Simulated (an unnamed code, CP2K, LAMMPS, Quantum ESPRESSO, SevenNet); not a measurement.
# How stiff is amorphous 59Ga2O3-41P2O5 (mol %) (64 atoms)? Programs compared

How stiff is amorphous 59Ga2O3-41P2O5 (mol %) (64 atoms) under an even change of volume, and do other programs and learned potentials give the same pressure and slope as plane waves?

Results are calculated, not measured.

## Step 1: The cell

The cell holds 64 atoms (13 Ga, 9 P and 42 O), with edges of 9.20, 9.20 and 9.20 Å. Recipe: 64 atoms (13 Fe, 9 P, 42 O) placed at random at 3.33 g/cm³, melted at 5000 K for 10 ps at fixed volume with the Morse and Coulomb pair potential with partial charges (Pedone, Malavasi, Menziani, Cormack and Segre, J. Phys. Chem. B 110, 11780 (2006)). Quenched from 5000 K to 300 K at 100 K/ps and fixed volume, held 10 ps at zero pressure, then minimised at fixed cell. Then Fe was replaced by Ga and the cell scaled by 1.005 (the potential has no terms for the new elements, so the cell is a start for a DFT relaxation). Then the atoms were relaxed with SevenNet 0 in the fixed cell. Then the atoms were relaxed with CP2K double zeta, PBE.

Bonds by pair of elements; cutoffs follow the first minimum of g(r), held within bounds set by covalent radii, and pairs that aren't listed don't count as bonded:

```tsv
pair A-B	cutoff (Å)	bonds	mean length (Å)	spread (Å)	shortest (Å)	B about A	A about B
O-Ga	2.33	59	1.94	0.098	1.82	1.41	4.54
O-P	2.02	36	1.56	0.033	1.51	0.857	4
```

## Step 2: The reference input

Quantum ESPRESSO 7.5: Kohn-Sham DFT, PBE, SSSP efficiency 1.3.0 pseudopotentials, plane waves. Its input, pw.in, for the unchanged cell:

```
&control
  calculation = 'scf'
  pseudo_dir = './pseudo'
  outdir = './tmp'
  disk_io = 'none'
  tprnfor = .true.
  tstress = .true.
/
&system
  ibrav = 0
  nat = 64
  ntyp = 3
  ecutwfc = 70
  ecutrho = 560
  nosym = .true.
  occupations = 'smearing'
  smearing = 'fd'
  degauss = 0.003675
/
&electrons
  conv_thr = 3.2e-07
  electron_maxstep = 100
  mixing_beta = 0.4
  mixing_mode = 'plain'
  diagonalization = 'david'
/
ATOMIC_SPECIES
Ga 69.723 Ga.upf
P 30.974 P.upf
O 15.999 O.upf
CELL_PARAMETERS angstrom
9.20105 0.00000 0.00000
0.00000 9.20105 0.00000
0.00000 0.00000 9.20105
ATOMIC_POSITIONS crystal
Ga 0.50953 0.10642 0.68378
Ga 0.70360 0.41210 0.36557
Ga 0.71215 0.91018 0.94069
Ga 0.99684 0.74639 0.82606
[... 58 atom lines left out ...]
O 0.08970 0.37551 0.14110
O 0.48527 0.48722 0.95760
K_POINTS gamma
```

```console
$ OMP_NUM_THREADS=1 mpirun -np 4 pw.x -in pw.in > output.txt
```

Elapsed: 3.8 min, on 4 MPI ranks of Arm Neoverse V2, shared host; peak memory 2.8 GiB.

It converged with an r.m.s. force component of 0.097 eV/Å and a pressure of -0.038 GPa.

## Step 3: Levels of theory

Every level solves the same cells as single points. CPU time is summed over a level's finished runs, on a host shared with the other runs, so it is rough; the force column is the median over cells of the r.m.s. difference of force components from the reference.

| level | basis or training data | k-points | runs finished | CPU time | peak memory (GiB) | force difference (meV/Å) |
| --- | --- | --- | --- | --- | --- | --- |
| QE, PBE | plane waves, SSSP efficiency, 70/560 Ry | Γ | 5 of 5 | 74 min | 2.9 | reference |
| SevenNet 0 | trained on PBE(+U) plane-wave data | - | 5 of 5 | - | - | 116 |

The reference's own r.m.s. force component runs from 97 to 104 meV/Å over these cells.

## Step 4: Pressure against volume

The cell is scaled evenly, and at each volume CP2K double zeta, PBE relaxes the atoms again before the single points. The unchanged volume is 12.171 Å³ an atom. Pressures in GPa:

```tsv
level	-6 %	-3 %	0	+3 %	+6 %
QE, PBE	4.60	1.97	-0.04	-1.20	-1.77
SevenNet 0	3.77	1.24	-0.68	-1.80	-2.35
```

Energy less that of the unchanged cell at the same level, in meV an atom:

```tsv
level	-6 %	-3 %	+3 %	+6 %
QE, PBE	14.88	4.92	-2.07	-7.53
SevenNet 0	12.23	3.75	-0.82	-4.89
```

## Step 5: Moduli

From the three volumes nearest the unchanged one: B from the slope of pressure against ln V and from the curvature of the energy, the pressure that the slope of the energy implies, and the volume change at which the printed pressure crosses zero (a dash if it doesn't within the range).

```tsv
level	B from pressures (GPa)	B from energies (GPa)	printed pressure (GPa)	pressure from energies (GPa)	zero pressure at (%)
QE, PBE	52.8	41.7	-0.04	1.53	-0.1
SevenNet 0	50.7	42.9	-0.68	1.00	-1.1
```

As a check by hand on the reference: from -3 to +3 % the pressure falls by 3.16 GPa while ln V grows by 0.0600, a ratio of 52.7 GPa.

Gap between the highest filled and the lowest empty level on the runs' k-points, in eV:

```tsv
level	-6 %	-3 %	0	+3 %	+6 %
QE, PBE	2.68	2.54	2.43	2.37	2.34
```

## Step 6: What came out

The plane-wave reference (PBE) gives a bulk modulus of 52.8 GPa from its pressures, at a volume where its pressure is -0.04 GPa; that pressure crosses zero at -0.1 %. Learned potentials: SevenNet 0 50.7 GPa (-4 %); its pressure lies -0.64 GPa from the reference's. Moduli from the energies run from 42 to 43 GPa and part from those from pressures by as much as -21 % (QE, PBE); they rest on small differences of energy, and for levels other than CP2K double zeta, PBE they hold the work of leftover forces.

Printed pressure and the slope of the energy part noticeably for SevenNet 0; the atoms move along a path that isn't these levels' own, so their forces do work along it, and an error in the stress can't be told from that. The reference's gap falls as the cell grows, from 2.68 eV at -6 % to 2.34 eV at +6 %.

Caveats: The atoms follow CP2K double zeta, PBE, not each level's own minimum, so these moduli only approach relaxed ones and hang on that choice. Three points at finite strain give rough moduli, at the given volume rather than at zero pressure. Pressures at a fixed plane-wave cutoff or in a small atom-centred basis hold some basis error. The quench rate of 100 K/ps is many orders above laboratory rates, so the cell is likely richer in defects and strain than a real sample. The reference samples only Γ, in a cell whose shortest periodic width is 9 Å. The reference isn't exact: its cutoffs and mesh weren't converged further here, and in our tests on small cells the SSSP efficiency potentials stood apart from two norm-conserving sets for C–F bonds most, for P–O and Y–O bonds less. Spin–orbit coupling is left out. Where levels are smeared, the DFT runs use Fermi–Dirac occupations at 580 K (0.05 eV), and energies are free energies.

[Logs are printed without paths, hosts, clocks, repeated set-up lines and the standing remarks that a program may print on its own settings, such as how far it seeks lower states.]

[Hosts, paths, dates, database ids (printed as entryN), source tags and the programs' standing remarks are cut or masked in the printed files.]
